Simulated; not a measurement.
# Angle-resolved view of monolayer AsP

How far below the vacuum do the levels of monolayer AsP lie, and where along the normal do they sit?

Method: DFT, PBEsol, plane-wave PAW, default files, scalar-relativistic, in the first sound run; inputs show where later runs differ.

This is a report of a sequence of runs, with most program output left out.

**1. The structure**

The structure is monoclinic, space group C2/m (No. 12). Conventional cell: a = 11.301 Å, b = 3.513 Å, c = 4.651 Å, α = 90.00°, β = 92.29°, γ = 90.00°. Nearest to As lie 2 P at 2.38 Å and 1 As at 2.54 Å. P has 1 P at 2.22 Å and 2 As at 2.38 Å nearest. Farther neighbours are not listed.

**2. The crystal that the slab is cut from**

The crystal itself, as given and without relaxation, is the reference for what the surface changes.

input.yaml reads:

```yaml
crystal:
  lattice:
    - [5.6504826695, -1.756662, 0.0]
    - [5.6504826695, 1.756662, 0.0]
    - [-0.1858841131, 0.0, 4.647651307]
  atoms:
    - { symbol: As, position: [0.605657, 0.605657, 0.417681] }
    - { symbol: As, position: [0.394343, 0.394343, 0.582319] }
    - { symbol: P, position: [0.905302, 0.905302, 0.927134] }
    - { symbol: P, position: [0.094698, 0.094698, 0.072866] }
kpoints:
  mp_grid: { grid: [8, 8, 6] }
scf:
  occupations: { method: fermi_dirac, width: 0.02 }
  n_extra_bands: 4
hamiltonian:
  xc: pbesol
  pseudopotentials: { kind: paw }
output:
  forces: true
  stress: true
```

Launch:

```
$ dft run input.yaml --threads 2 --pin off --max-ram 4096MiB --backend cpu --events-out ev --progress --plain --runs-dir out
```

Wall time 5.9 s (2 threads of Arm Neoverse V2, shared host); peak memory 0.48 GiB.

This step gave:

| Property | Result |
| --- | --- |
| free energy | -11105.8188 eV |
| energy at zero smearing | -11105.8187 eV |
| Fermi energy | 7.420 eV |
| symmetry operations | 4 |
| pressure | -2.557 GPa |

At -2.6 GPa the cell is away from the equilibrium volume of this level: left free, it would shrink.

**3. Relaxation**

System of this step: AsP. The cell holds 4 atoms: 2 As and 2 P. Its edges and angles: a = 3.513 Å, b = 4.651 Å, c = 17.386 Å, α = 90.0°, β = 90.0°, γ = 90.0°. It derives from AsP. How the cell was made: sheets cut from a layered crystal; 1 sheet. Regions: L1, 2 atoms (1 P and 1 As); L2, 2 atoms (1 As and 1 P). Vacuum lies along c.

Levels and vacuum steps follow bond lengths, so the atoms are relaxed first. A dispersion term is on.

input.yaml reads:

```yaml
crystal:
  lattice:
    - [3.513324, 0.0, 0.0]
    - [0.0, 4.651367065, 0.0]
    - [0.0, 0.0, 17.3861444872]
  atoms:
    - { symbol: As, position: [0.0, 0.358874771, 0.568622014] }
    - { symbol: P, position: [0.5, 0.015123834, 0.561504372] }
    - { symbol: P, position: [0.5, 0.887781227, 0.438495628] }
    - { symbol: As, position: [0.0, 0.544030291, 0.431377986] }
kpoints:
  mp_grid: { grid: [6, 6, 1] }
scf:
  occupations: { method: fermi_dirac, width: 0.02 }
  n_extra_bands: 8
hamiltonian:
  xc: pbesol
  pseudopotentials: { kind: paw }
  dispersion: d3bj
output:
  forces: true
  write_potential: true
  volumetric_format: []
relax:
  f_tol: 0.03
  max_steps: 45
  cell: { fix: [c, alpha, beta] }
```

The job ended after 34 s (2 threads; peak memory 0.54 GiB).

The steps of the relaxation:

| step | energy less that of the first step (eV) | largest force component (eV/Å) | pressure (GPa) | volume (Å³) |
| --- | --- | --- | --- | --- |
| 1 | 0.0000 | 0.2818 | -1.07 | 284.12 |
| 2 | -0.0716 | 0.2055 | -0.16 | 267.27 |
| 3 | -0.0911 | 0.1474 | 0.15 | 263.14 |
| 4 | -0.1028 | 0.1963 | 0.18 | 259.43 |
| 5 | -0.1090 | 0.0831 | 0.05 | 257.38 |
| 6 | -0.1100 | 0.0133 | 0.00 | 256.70 |
| 7 | -0.1101 | 0.0071 | 0.00 | 256.22 |
| 8 | -0.1102 | 0.0169 | -0.01 | 255.32 |
| 9 | -0.1108 | 0.0345 | -0.02 | 253.60 |
| 10 | -0.1105 | 0.0404 | 0.03 | 251.23 |
| 11 | -0.1112 | 0.0197 | 0.00 | 252.95 |
| 12* | -0.1103 | 0.0196 | -0.01 | 252.95 |

Relaxation steps marked * repeat the geometry before them on a plane-wave basis chosen anew for their cell, so energy and pressure can jump there. Relaxation step 10 was tried and not accepted.

The run keeps the 4 symmetry operations that it works with, so distortions that break them were not tested.

| cell as run | before | after | change |
| --- | --- | --- | --- |
| a (Å) | 3.513 | 3.520 | +0.2 % |
| b (Å) | 4.651 | 4.134 | -11.1 % |

The atoms that moved most (Å, along periodic axes as changes of fractional coordinates times the final cell, across vacuum about the mean position):

| atom | dx | dy | dz | length |
| --- | --- | --- | --- | --- |
| As4 | 0.000 | -0.093 | -0.024 | 0.096 |
| As1 | 0.000 | 0.093 | 0.024 | 0.096 |
| P3 | 0.000 | 0.066 | -0.010 | 0.066 |
| P2 | 0.000 | -0.066 | 0.010 | 0.066 |

Final coordinates:

```cif
data_structure
_symmetry_space_group_name_H-M 'P 1'
_symmetry_Int_Tables_number 1
_cell_length_a 3.5196
_cell_length_b 4.1337
_cell_length_c 17.3861
_cell_angle_alpha 90.000
_cell_angle_beta 90.000
_cell_angle_gamma 90.000
_cell_volume 252.95
loop_
_atom_site_label
_atom_site_type_symbol
_atom_site_fract_x
_atom_site_fract_y
_atom_site_fract_z
_atom_site_occupancy
As1 As 0.00000 0.38130 0.57000 1
P2 P 0.50000 0.99925 0.56209 1
P3 P 0.50000 0.90366 0.43791 1
As4 As 0.00000 0.52161 0.43000 1
```

This step gave:

| Quantity | Value |
| --- | --- |
| free energy | -11106.4499 eV |
| energy at zero smearing | -11106.4491 eV |
| smearing term TS | 0.001651 eV |
| Fermi energy | 0.1513 eV |
| pressure | -0.007362 GPa |
| work function, upper face | 4.115 eV |
| work function, lower face | 4.115 eV |

The relaxation ends with a largest force component of 0.020 eV/Å.

**4. Layer-resolved bands, DOS and potential**

The main run: bands along the zone's path, the projected DOS and the planar potential.

input.yaml reads:

```yaml
crystal:
  lattice:
    - [3.5196375436, 0.0, 0.0]
    - [0.0, 4.1337274079, 0.0]
    - [0.0, 0.0, 17.3861444872]
  atoms:
    - { symbol: As, position: [0.0, 0.3812974258, 0.5700008136] }
    - { symbol: P, position: [0.5, -0.0007504212, 0.56208692] }
    - { symbol: P, position: [0.5, 0.9036554827, 0.43791308] }
    - { symbol: As, position: [0.0, 0.5216076357, 0.4299991864] }
kpoints:
  mp_grid: { grid: [8, 6, 1] }
scf:
  occupations: { method: fermi_dirac, width: 0.02 }
  n_extra_bands: 8
hamiltonian:
  xc: pbesol
  pseudopotentials: { kind: paw }
output:
  forces: true
  write_potential: true
  volumetric_format: []
  efg: { contact_densities: true }
  dos:
    projected: true
    de: 0.05
    e_range: [-30, 12]
    method: { smearing: { sigma: 0.12, scheme: gaussian } }
  eigenstates:
    kpoints:
      - [0.5, 0.0, 0.0]
      - [0.45833333, 0.0, 0.0]
      - [0.41666667, 0.0, 0.0]
      - [0.375, 0.0, 0.0]
      - [0.33333333, 0.0, 0.0]
      - [0.29166667, 0.0, 0.0]
      # [... 40 more points ...]
      - [0.5, 0.08333333, 0.0]
      - [0.5, 0.04166667, 0.0]
    e_range: [-8.0, 6.0]
    unfold:
      supercell_matrix: [[1, 0, 0], [0, 1, 0], [0, 0, 1]]
      layers:
        axis: 3
        edges: [0.20131, 0.402619, 0.416999, 0.583001, 0.597381, 0.79869]
```

Wall time 10 s (2 threads); peak memory 0.55 GiB; 20 s of CPU time.

This step gave:

```yaml
free_energy: -11105.6433 eV
energy_at_zero_smearing: -11105.6426 eV
smearing_term_ts: 0.001345 eV
fermi_energy: 0.1642 eV
zero_of_energy: Fermi level
share_of_occupied_states_in_no_projected_shell: 0.0127 of the occupied states in the window
dos_at_the_fermi_level: 0.6999 states/eV/cell
work_function_upper_face: 4.096 eV
work_function_lower_face: 4.096 eV
```

A(k,E), total over k along the path and E. Zero: Fermi level.

Ten even steps from '_' (0.0 eV⁻¹) to '@' (4.8 eV⁻¹), each cell a mean:
```
____..++====::::::--**++--..______::::__::==++==::==::______
____::..++========--==++--______::--__====....----__--______
__::__----..--++++..__..::--____==__==::________--::..::____
--__::::::++==....::..__::==++**--==++--::..____..----++----
--::==....::..::----==++----++++==++------------==**====++--
..**::::::..::____::==::--++++====--______::::::....==__--::
@@====--..____--::..__--==::------__________________..==..%%
::------::..______::--..::::__________________________::++--
__________::--==--..__..::--________________________________
________..--::::--..__::____::====__________________________
______::::________::==______::::..==________________________
::----..________..------..--______..--______________..----::
--==**++++++++==++--::::++----..____--++++++++++++**++------
**::__________..______..--==--==__..::..________________::**
::--..______________::==--::--==**--::::____________::++==::
..::==--____::----====____..----==--::--::________--==..::..
--::..--++++::..::::__..::::____..--____----..::++::__--::--
__..::::....==++==----::__________::::____--++==....==::____
________::====--::__________________--..__..----++++..______
________....____..::__________________==++++==--..__________
______....__________::______________________________________
______::______________::____________________________________
```
Columns: k along the path (Å⁻¹) from 0 to 3.31 (not evenly spaced); rows upwards: E (eV) from -7.7 to 4.72.

A(k,E), top over k along the path and E. Zero: Fermi level.

Ten even steps from '0' (0.00 eV⁻¹) to '9' (0.70 eV⁻¹), each cell a mean:
```
002976322589620002113685351000
014167777667500012045213202000
040221355201251141310000221200
511213200100148957654101135766
523001012223224565455556785676
173110100121255433101344213022
735300011003533320000000000216
122452001453220000000000000132
000014785101220000000000000000
000025435202002230000000000000
001430000350001003000000000000
333100000344110001300011001333
245444434212421000378888987432
630000010000352211311000000036
110000000011115575320000002531
112100111110014443332000033111
220222101102430001002201320122
012321344443000001100243102100
000025543000000000100022220000
000011001200000000023322000000
000010000020000000000000000000
000100000001000000000000000000
```
Columns: k along the path (Å⁻¹) from 0 to 3.31 (not evenly spaced); rows upwards: E (eV) from -7.7 to 4.72.

A(k,E), middle over k along the path and E. Zero: Fermi level.

Values in eV⁻¹, 12 rows by 16 columns, each cell a mean:
```
0.03 0.37 0.60 0.19 0.16 0.65 0.47 0.04 0.10 0.72 0.76 0.93 1.07 0.78 0.26 0.02
0.38 0.65 1.03 0.85 0.76 0.31 0.62 0.55 0.87 0.92 0.82 0.09 0.12 0.97 0.96 0.34
0.66 0.81 0.76 0.87 0.67 1.23 1.26 1.65 1.19 1.14 0.56 0.75 0.77 1.15 0.96 0.88
1.85 1.07 0.48 0.42 0.71 0.76 1.02 0.91 1.03 0.22 0.03 0.06 0.06 0.07 1.10 1.59
0.36 0.45 0.35 0.54 0.50 0.28 0.52 0.50 0.21 0.04 0.02 0.01 0.02 0.02 0.12 0.45
0.07 0.22 0.38 0.23 0.29 0.55 0.20 0.61 1.17 0.55 0.02 0.02 0.02 0.02 0.05 0.07
0.93 1.21 0.86 0.86 0.96 0.98 1.07 0.99 0.17 0.61 0.67 0.58 0.62 0.71 0.86 0.92
1.40 0.26 0.31 0.35 0.24 0.23 1.13 1.16 1.25 0.44 0.45 0.18 0.14 0.13 0.50 1.32
0.80 1.26 0.95 0.77 0.86 1.23 0.38 0.45 0.83 0.76 0.77 0.29 0.13 0.87 0.92 0.83
0.45 0.58 0.88 1.20 1.05 0.45 0.32 0.05 0.04 0.86 0.18 0.94 1.12 0.76 1.09 0.45
0.02 0.04 0.43 0.43 0.46 0.23 0.02 0.01 0.01 0.23 1.22 1.25 1.26 0.82 0.06 0.02
0.01 0.19 0.17 0.02 0.02 0.33 0.14 0.01 0.01 0.01 0.05 0.06 0.04 0.03 0.01 0.01
```
Columns: k along the path (Å⁻¹) from 0 to 3.31 (not evenly spaced); rows upwards: E (eV) from -7.7 to 4.72.

Peaks of A(k,E) at the labelled points: for each region the eleven nearest the zero at most, each over 6 % of that point's highest, and the highest may be left out; weight and spread sum the levels within three half widths or 0.3 eV, so near peaks share levels. Peaks of the spectral function, the first 40 of 119 rows:

| point | weight on | E (eV) | A (1/eV) | weight near the peak | rms spread of levels (eV) |
| --- | --- | --- | --- | --- | --- |
| X | total | -4.66 | 4.023 | 1 | 0 |
| X | total | -3.72 | 4.111 | 1 | 0 |
| X | total | -3.04 | 4.854 | 2 | 0.091 |
| X | total | -2.86 | 5.005 | 3 | 0.187 |
| X | total | -2.6 | 4.488 | 2 | 0.136 |
| X | total | -1.96 | 4.115 | 1 | 0 |
| X | total | 0.94 | 10.96 | 4 | 0.071 |
| X | total | 2.2 | 4.079 | 1 | 0 |
| X | total | 2.76 | 4.037 | 1 | 0 |
| X | top | -4.66 | 0.484 | 0.12 | 0 |
| X | top | -3.72 | 0.392 | 0.094 | 0 |
| X | top | -2.86 | 0.901 | 0.367 | 0.154 |
| X | top | -2.6 | 0.477 | 0.305 | 0.127 |
| X | top | -1.96 | 0.64 | 0.157 | 0 |
| X | top | 0.94 | 1.114 | 0.426 | 0.073 |
| X | top | 2.2 | 1.095 | 0.272 | 0 |
| X | top | 2.76 | 1.069 | 0.266 | 0 |
| X | middle | -4.66 | 2.588 | 0.643 | 0 |
| X | middle | -3.72 | 2.933 | 0.716 | 0 |
| X | middle | -3.04 | 3.544 | 1.267 | 0.089 |
| X | middle | -2.86 | 2.718 | 1.951 | 0.196 |
| X | middle | -2.6 | 3.009 | 1.178 | 0.134 |
| X | middle | -1.96 | 2.25 | 0.543 | 0 |
| X | middle | 0.92 | 7.264 | 2.595 | 0.07 |
| X | middle | 2.2 | 1.74 | 0.423 | 0 |
| X | middle | 2.76 | 1.688 | 0.416 | 0 |
| Γ | total | -4.08 | 4.064 | 1 | 0 |
| Γ | total | -2.58 | 4.102 | 1 | 0 |
| Γ | total | -2.14 | 4.114 | 1 | 0 |
| Γ | total | -0.36 | 4.321 | 2 | 0.139 |
| Γ | total | -0.08 | 4.321 | 2 | 0.139 |
| Γ | total | 1.16 | 4.047 | 1 | 0 |
| Γ | total | 2.3 | 4.024 | 1 | 0 |
| Γ | total | 3.32 | 4.418 | 2 | 0.123 |
| Γ | total | 3.58 | 4.454 | 2 | 0.123 |
| Γ | total | 4.06 | 4.146 | 1 | 0 |
| Γ | top | -4.08 | 0.215 | 0.051 | 0 |
| Γ | top | -2.58 | 0.544 | 0.134 | 0 |
| Γ | top | -2.14 | 0.37 | 0.088 | 0 |
| Γ | top | -0.36 | 1.031 | 0.519 | 0.139 |

The DOS has structure finer than the step of the table below, so its rows give means over 1 eV, whole bins alone (the curve runs from -17.2 to 4.47 eV). Peaks (eV: height): total -2.4: 4.37, 1.6: 3.74, 2.1: 3.63, 3.8: 5.13; P 3p -5.0: 1.48, -4.7: 1.58, -2.4: 1.92, 3.8: 1.67; As 4p -2.4: 1.93, 1.6: 1.70, 2.1: 2.02, 3.8: 1.39; As 4s -12.6: 1.18, -12.1: 0.896, -10.4: 1.35, -9.8: 0.787; P 3s -14.6: 0.562, -12.7: 0.879, -9.6: 0.671, -8.2: 0.627.

DOS against E, zero at the Fermi level; means over each step; values in states/eV/cell:

| E (eV) | total | P 3p | As 4p | As 4s | P 3s |
| --- | --- | --- | --- | --- | --- |
| -16 | 0.0139 | 7.6e-4 | 8.1e-4 | 0.00626 | 0.00604 |
| -15 | 0.762 | 0.0767 | 0.0812 | 0.306 | 0.297 |
| -14 | 0.777 | 0.106 | 0.105 | 0.286 | 0.278 |
| -13 | 1.48 | 0.190 | 0.155 | 0.620 | 0.514 |
| -12 | 0.949 | 0.119 | 0.0908 | 0.435 | 0.300 |
| -11 | 0.390 | 0.0693 | 0.0434 | 0.192 | 0.0826 |
| -10 | 1.71 | 0.329 | 0.188 | 0.749 | 0.429 |
| -9 | 0.823 | 0.104 | 0.172 | 0.153 | 0.387 |
| -8 | 0.478 | 0.0750 | 0.107 | 0.106 | 0.186 |
| -7 | 0.599 | 0.141 | 0.149 | 0.129 | 0.174 |
| -6 | 1.38 | 0.630 | 0.561 | 0.0768 | 0.0887 |
| -5 | 2.43 | 1.18 | 0.992 | 0.116 | 0.110 |
| -4 | 1.94 | 0.971 | 0.783 | 0.0706 | 0.0799 |
| -3 | 2.35 | 0.949 | 1.17 | 0.0916 | 0.0873 |
| -2 | 2.32 | 0.980 | 1.03 | 0.134 | 0.128 |
| -1 | 1.45 | 0.637 | 0.580 | 0.0729 | 0.120 |
| 0 | 0.456 | 0.169 | 0.215 | 0.0234 | 0.0286 |
| 1 | 2.13 | 0.752 | 0.925 | 0.113 | 0.141 |
| 2 | 3.16 | 0.956 | 1.51 | 0.121 | 0.171 |
| 3 | 2.20 | 0.974 | 0.771 | 0.0394 | 0.103 |

Sums over each group's atoms; a table of it gives point samples, which can step over narrow peaks. DOS of the group against E, zero at the Fermi level; 7 of 8 lines; values in states/eV:

| E (eV) | layer 1: P 3p | layer 2: P 3p | layer 1: As 4p | layer 2: As 4p | layer 1: As 4s | layer 2: As 4s | layer 1: P 3s |
| --- | --- | --- | --- | --- | --- | --- | --- |
| -16 | 0 | 0 | 0 | 0 | 0 | 0 | 0 |
| -15 | 0.0234 | 0.0234 | 0.0249 | 0.0249 | 0.106 | 0.106 | 0.102 |
| -14 | 0.0697 | 0.0697 | 0.0805 | 0.0805 | 0.180 | 0.180 | 0.211 |
| -13 | 0.0823 | 0.0823 | 0.0660 | 0.0660 | 0.251 | 0.251 | 0.199 |
| -12 | 0.0471 | 0.0471 | 0.0364 | 0.0364 | 0.189 | 0.189 | 0.123 |
| -11 | 0.0487 | 0.0487 | 0.0343 | 0.0343 | 0.127 | 0.127 | 0.0638 |
| -10 | 0.143 | 0.143 | 0.0607 | 0.0607 | 0.327 | 0.327 | 0.125 |
| -9 | 0.0460 | 0.0460 | 0.101 | 0.101 | 0.0530 | 0.0530 | 0.209 |
| -8 | 0.0305 | 0.0305 | 0.0440 | 0.0440 | 0.0425 | 0.0425 | 0.0755 |
| -7 | 0.0302 | 0.0302 | 0.0350 | 0.0350 | 0.0534 | 0.0534 | 0.0690 |
| -6 | 0.276 | 0.276 | 0.226 | 0.226 | 0.0226 | 0.0226 | 0.0396 |
| -5 | 0.667 | 0.667 | 0.556 | 0.556 | 0.0548 | 0.0548 | 0.0544 |
| -4 | 0.424 | 0.424 | 0.306 | 0.306 | 0.0342 | 0.0342 | 0.0306 |
| -3 | 0.447 | 0.447 | 0.416 | 0.416 | 0.0297 | 0.0297 | 0.0311 |
| -2 | 0.427 | 0.427 | 0.387 | 0.387 | 0.0504 | 0.0504 | 0.0651 |
| -1 | 0.378 | 0.378 | 0.284 | 0.284 | 0.0316 | 0.0316 | 0.0732 |
| 0 | 0.114 | 0.114 | 0.145 | 0.145 | 0.0163 | 0.0163 | 0.0233 |
| 1 | 0.401 | 0.401 | 0.464 | 0.464 | 0.0557 | 0.0557 | 0.0779 |
| 2 | 0.424 | 0.424 | 0.938 | 0.938 | 0.0672 | 0.0672 | 0.0805 |
| 3 | 0.310 | 0.310 | 0.238 | 0.238 | 0.0151 | 0.0151 | 0.0240 |
| 4 | 0.261 | 0.261 | 0.252 | 0.252 | 0.0163 | 0.0163 | 0.0300 |

This run's widths, added to any smearing of the DOS itself: Gaussian 0.6 eV, Lorentzian 0.05 eV. Intensity against binding energy, zero at the Fermi level; values in % of the maximum within 13 eV:

| binding energy (eV) | 21.2 eV | 150 eV | 1486.7 eV | 5414.7 eV |
| --- | --- | --- | --- | --- |
| -1 | 0.262 | 0.309 | 0.281 | 0.180 |
| 0 | 5.88 | 6.20 | 5.96 | 3.72 |
| 1 | 40.2 | 50.1 | 42.1 | 25.8 |
| 2 | 66.1 | 72.2 | 65.6 | 41.0 |
| 3 | 72.2 | 71.5 | 65.3 | 38.4 |
| 4 | 53.9 | 65.7 | 50.0 | 28.8 |
| 5 | 74.0 | 88.2 | 70.9 | 42.4 |
| 6 | 39.9 | 48.6 | 40.9 | 25.3 |
| 7 | 9.97 | 22.1 | 25.9 | 22.0 |
| 8 | 8.51 | 21.6 | 26.8 | 22.8 |
| 9 | 12.6 | 34.8 | 42.8 | 35.1 |
| 10 | 15.3 | 63.0 | 83.5 | 85.0 |
| 11 | 3.47 | 17.7 | 24.5 | 25.3 |
| 12 | - | 39.0 | 54.9 | 55.9 |
| 13 | - | 56.7 | 77.4 | 76.6 |
| 14 | - | 35.5 | 47.3 | 44.9 |
| 15 | - | 28.3 | 39.1 | 38.2 |
| 16 | - | 1.19 | 1.66 | 1.63 |
| 17 | - | 0.178 | 0.234 | 0.223 |

Maxima picked by a test of local sharpness, so broad peaks and shoulders can be missing; peaks within 0.45 eV of a curve's cut are left out. Valence peaks, by row:

| photon energy (eV) | binding energy (eV) | height (% of the maximum within 13 eV) | main shell | its share (%) |
| --- | --- | --- | --- | --- |
| 21.2 | 10.05 | 15.35 | As 4p | 57.55 |
| 21.2 | 4.9 | 75.07 | As 4p | 72.81 |
| 21.2 | 2.45 | 100 | As 4p | 79.54 |
| 21.2 | 1.4 | 49.77 | As 4p | 72.2 |
| 150 | 14.65 | 32.91 | P 3s | 49.02 |
| 150 | 13.8 | 38.34 | P 3s | 46.86 |
| 150 | 12.65 | 72.31 | P 3s | 44.48 |
| 150 | 10.15 | 65.41 | As 4s | 41.13 |
| 150 | 8.8 | 35.66 | P 3s | 59.57 |
| 150 | 4.95 | 88.98 | P 3p | 70.31 |
| 150 | 3.6 | 70.57 | P 3p | 69.17 |
| 150 | 2.45 | 100 | P 3p | 62.66 |
| 150 | 1.4 | 63.42 | P 3p | 66.31 |
| 1487 | 14.65 | 44.79 | As 4s | 49.23 |
| 1487 | 13.8 | 51.04 | As 4s | 48.44 |
| 1487 | 12.65 | 100 | As 4s | 55.2 |
| 1487 | 10.2 | 88.43 | As 4s | 64.92 |
| 1487 | 8.75 | 44.33 | P 3s | 51.85 |
| 1487 | 5 | 71.1 | As 4p | 58.06 |
| 1487 | 3.45 | 60.1 | As 4p | 65.16 |
| 1487 | 2.45 | 95.61 | As 4p | 63.47 |
| 1487 | 1.4 | 52.32 | As 4p | 52.4 |
| 5415 | 14.65 | 43.24 | As 4s | 64.61 |
| 5415 | 13.8 | 48.82 | As 4s | 64.16 |
| 5415 | 12.65 | 100 | As 4s | 69.95 |
| 5415 | 10.2 | 92.25 | As 4s | 78.85 |
| 5415 | 8.7 | 37.16 | P 3s | 43.98 |
| 5415 | 6.75 | 23.5 | As 4s | 45.47 |
| 5415 | 5.05 | 42.55 | As 4p | 54.77 |
| 5415 | 3.45 | 35.04 | As 4p | 63.99 |
| 5415 | 2.45 | 59.11 | As 4p | 58.79 |
| 5415 | 1.4 | 32.8 | As 4p | 47.87 |

From the Fermi level. The planar mean, electrostatic potential by z:

| z (Å) | planar mean, electrostatic potential (eV) |
| --- | --- |
| 0.0 | 4.10 |
| 0.5 | 4.10 |
| 1.0 | 4.10 |
| 1.5 | 4.10 |
| 2.0 | 4.10 |
| 2.5 | 4.10 |
| 3.0 | 4.10 |
| 3.5 | 4.10 |
| 4.0 | 4.09 |
| 4.5 | 4.09 |
| 5.0 | 4.06 |
| 5.5 | 3.94 |
| 6.0 | 3.41 |
| 6.5 | 1.07 |
| 7.0 | -5.37 |
| 7.5 | -10.2 |
| 8.0 | -8.79 |
| 8.5 | -0.944 |
| 9.0 | -2.20 |
| 9.5 | -9.94 |
| 10.0 | -9.51 |
| 10.5 | -3.81 |
| 11.0 | 1.98 |
| 11.5 | 3.61 |
| 12.0 | 3.99 |
| 12.5 | 4.07 |
| 13.0 | 4.09 |
| 13.5 | 4.09 |
| 14.0 | 4.10 |
| 14.5 | 4.10 |
| 15.0 | 4.10 |
| 15.5 | 4.10 |
| 16.0 | 4.10 |
| 16.5 | 4.10 |
| 17.0 | 4.10 |

(Continued in part 2 of 3.)

[Logs are printed without paths, hosts, clocks, repeated set-up lines and the standing remarks that a program may print on its own settings, such as how far it seeks lower states.]

[Hosts, paths, dates, database ids (printed as entryN), source tags and the programs' standing remarks are cut or masked in the printed files.]

[Maps of the electrostatic potential energy from the program leave out the sawtooth potential of an applied field or a dipole correction, so their vacuum need not be flat; work functions include it.]
